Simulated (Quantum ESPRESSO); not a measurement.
## Energy-loss spectra of CuI (Marshite) at finite momentum

What would EELS show for CuI (Marshite) at finite q? The cell comes from an older database entry, whose edges can differ from later determinations, mostly by under a per cent.

Calculated with Quantum ESPRESSO 7.5; DFT, PBE, plane waves with norm-conserving potentials (PseudoDojo), scalar-relativistic, Liouville-Lanczos linear response at finite momentum transfer.

This is a report of a sequence of runs, with most program output left out.

The database entry behind the starting cell differs from later determinations by our own check (about 0.15 % long (mineral sample)), so it need not match the best structure at ambient conditions.

In doubt: a PseudoDojo file used here is known to give poor structures and forces, which bears on pressures, cells, forces and phonons.

### Step 1. Starting point

The structure is cubic, space group F-43m (No. 216). Conventional cell: a = 6.063 Å, b = 6.063 Å, c = 6.063 Å, α = 90.00°, β = 90.00°, γ = 90.00°. I has 4 Cu at 2.63 Å nearest. Nearest to Cu lie 4 I at 2.63 Å. Farther neighbours and most contacts between anions are not listed.

As a file:

```cif
data_structure
_symmetry_space_group_name_H-M 'F-43m'
_symmetry_Int_Tables_number 216
_cell_length_a 6.0630
_cell_length_b 6.0630
_cell_length_c 6.0630
_cell_angle_alpha 90.000
_cell_angle_beta 90.000
_cell_angle_gamma 90.000
_cell_volume 222.88
loop_
_atom_site_label
_atom_site_type_symbol
_atom_site_symmetry_multiplicity
_atom_site_Wyckoff_symbol
_atom_site_fract_x
_atom_site_fract_y
_atom_site_fract_z
_atom_site_occupancy
I1 I 4 a 0.00000 0.00000 0.00000 1
Cu1 Cu 4 c 0.25000 0.25000 0.25000 1
```

### Step 2. Ground state

The self-consistent density comes first; it also tells whether there is a gap, which decides the occupations and the need for a Drude term.

This step: DFT, PBE, plane waves with norm-conserving potentials (PseudoDojo), scalar-relativistic, ground state (Quantum ESPRESSO 7.5).

Input file scf.in:

```
&control
  calculation = 'scf'
  prefix = 'x'
  outdir = './tmp'
  pseudo_dir = './'
  verbosity = 'high'
/
&system
  ibrav = 0
  nat = 2
  ntyp = 2
  ecutwfc = 90
  occupations = 'smearing'
  smearing = 'fd'
  degauss = 0.003675
  nbnd = 17
/
&electrons
  conv_thr = 1e-09
  electron_maxstep = 100
/
ATOMIC_SPECIES
  I 1.0 I.upf
  Cu 1.0 Cu.upf
CELL_PARAMETERS angstrom
  0.000000000000 3.031500000000 3.031500000000
  3.031500000000 0.000000000000 3.031500000000
  3.031500000000 3.031500000000 0.000000000000
ATOMIC_POSITIONS crystal
  I 0.000000000000 0.000000000000 0.000000000000
  Cu 0.750000000000 0.750000000000 0.750000000000
K_POINTS automatic
  6 6 6 0 0 0
```

Command:

```bash
$ mpirun -n 4 pw.x -nk 4 -in scf.in
```

Elapsed: 7.6 s, on 4 MPI ranks of Arm Neoverse V2, shared host; peak memory 0.09 GiB.

Read-outs, printed or worked out from the files:

```
total energy           : -405.1 Ry
gap on the k-mesh      : 1.093 eV
direct gap on the mesh : 1.093 eV
```

There is a gap, 1.09 eV on this mesh (points off the mesh can give less).

### Step 3. Ground state with the final occupations

With the gap or the metal settled, the ground state is repeated with the fitting occupations, and the later steps take its density.

scf.in, as its differences from that of step 2:

```diff
@@ -12,6 +12,3 @@
   ecutwfc = 90
-  occupations = 'smearing'
-  smearing = 'fd'
-  degauss = 0.003675
-  nbnd = 17
+  occupations = 'fixed'
 /
```

Command:

```bash
$ mpirun -n 4 pw.x -nk 4 -in scf.in
```

The job ended after 6.7 s (4 MPI ranks; peak memory 0.09 GiB; 26 s of CPU time).

### Step 4. Loss function, TDDFT

The inverse dielectric function at finite momentum is what electrons and inelastic X-rays measure.

This step: DFT, PBE, plane waves with norm-conserving potentials (PseudoDojo), scalar-relativistic, Liouville-Lanczos linear response at finite momentum transfer (Quantum ESPRESSO 7.5).

Input file eels.in:

```
&lr_input
  prefix = 'x'
  outdir = './tmp'
  restart = .false.
/
&lr_control
  calculator = 'lanczos'
  itermax = 300
  q1 = 0.2047
  q2 = 0.0
  q3 = 0.0
  approximation = 'TDDFT'
  pseudo_hermitian = .true.
/
```

Input file spectrum.in:

```
&lr_input
  prefix = 'x'
  outdir = './tmp'
  eels = .true.
  itermax0 = 300
  itermax = 20000
  extrapolation = 'osc'
  epsil = 0.02205
  units = 1
  start = 0.0
  end = 40
  increment = 0.08
/
```

Command:

```bash
$ mpirun -n 4 turbo_eels.x -nk 4 -in eels.in
$ turbo_spectrum.x -in spectrum.in
```

It took 5.7 min on 4 MPI ranks; peak memory 0.32 GiB; 23 min of CPU time.

This step gave:

| Quantity | Value |
| --- | --- |
| f-sum rule violated by | 60.24 % |
| centre of weight of the strongest loss peak in the window | 17.75 eV |

|q| = 0.30 Å⁻¹. The momentum lies along (1.00, 0.00, 0.00); sum at mesh points, not converged in k. The loss function −Im 1/ε(q,E), q = 0.30 Å⁻¹ by energy loss; read off at these points:

```csv
energy loss (eV),"loss function −Im 1/ε(q,E), q = 0.30 Å⁻¹"
0.0,0
1.0,0.00199
2.0,0.00416
3.0,0.00676
4.0,0.0102
5.0,0.0157
6.0,0.0277
7.0,0.101
8.0,0.227
9.0,0.320
10.0,0.410
11.0,0.509
12.0,0.627
13.0,0.772
14.0,0.952
15.0,1.16
16.0,1.38
17.0,1.55
17.8,1.59
18.0,1.58
19.0,1.47
20.0,1.27
21.0,1.05
22.0,0.864
23.0,0.716
24.0,0.605
25.0,0.523
26.0,0.461
27.0,0.414
28.0,0.376
29.0,0.343
30.0,0.313
31.0,0.286
32.0,0.262
33.0,0.240
34.0,0.221
35.0,0.205
36.0,0.191
37.0,0.180
38.0,0.170
39.0,0.161
40.0,0.153
```

The loss function −Im 1/ε(q,E), q = 0.30 Å⁻¹ has its highest peak at 17.8 eV.

### Step 5. Loss function, RPA

eels.in, as its differences from that of step 4:

```diff
@@ -11,3 +11,3 @@
   q3 = 0.0
-  approximation = 'TDDFT'
+  approximation = 'RPA_with_CLFE'
   pseudo_hermitian = .true.
```

spectrum.in is that of step 4.

Wall time 5.7 min (4 MPI ranks); peak memory 0.31 GiB.

This step gave:

| Quantity | Value |
| --- | --- |
| f-sum rule violated by | 60.66 % |
| centre of weight of the strongest loss peak in the window | 17.71 eV |

|q| = 0.30 Å⁻¹. The momentum lies along (1.00, 0.00, 0.00); sum at mesh points, not converged in k. The loss function −Im 1/ε(q,E), q = 0.30 Å⁻¹ by energy loss; read off at these points:

energy loss (eV), loss function −Im 1/ε(q,E), q = 0.30 Å⁻¹ and a bar:
```
        0       0.00 
        2       0.00 
        4       0.01 
        6       0.03 #
        8       0.23 #####
       10       0.42 ########
       12       0.62 #############
       14       0.93 ###################
       16       1.32 ###########################
       18       1.49 ##############################
       20       1.20 ########################
       22       0.83 #################
       24       0.60 ############
       26       0.47 #########
       28       0.39 ########
       30       0.33 #######
       32       0.28 ######
       34       0.24 #####
       36       0.20 ####
       38       0.18 ####
       40       0.16 ###
```

The centre of weight of the strongest loss peak goes from 17.8 to 17.7 eV, at about the same cost.

### Step 6. Outcome

| Quantity | Value |
| --- | --- |
| centre of weight of the strongest loss peak in the window (loss function, TDDFT, q = 0.30 per Å) | 17.8 eV |
| centre of weight of the strongest loss peak in the window (loss function, RPA, q = 0.30 per Å) | 17.7 eV |

**Reading.** The centre of weight of the loss peak changes by under 1 % in “loss function, RPA”. At q = 0.30 Å⁻¹ the loss function has distinct maxima near 17.8 eV. Heights and fine structure depend on the k-mesh and the broadening typed, and on the length of the Lanczos chain. Spin-orbit coupling is left out although heavy atoms are present. The window ends at 40 eV, and stronger loss can lie above it. Excitons are missing, and the PBE gap shifts the onset of loss.

[Machine, clock, banner and «Message from routine» lines are left out of the logs.]

[Logs are printed without paths, hosts, clocks, repeated set-up lines and the standing remarks that a program may print on its own settings, such as how far it seeks lower states.]

[Hosts, paths, dates, database ids (printed as entryN), source tags and the programs' standing remarks are cut or masked in the printed files.]
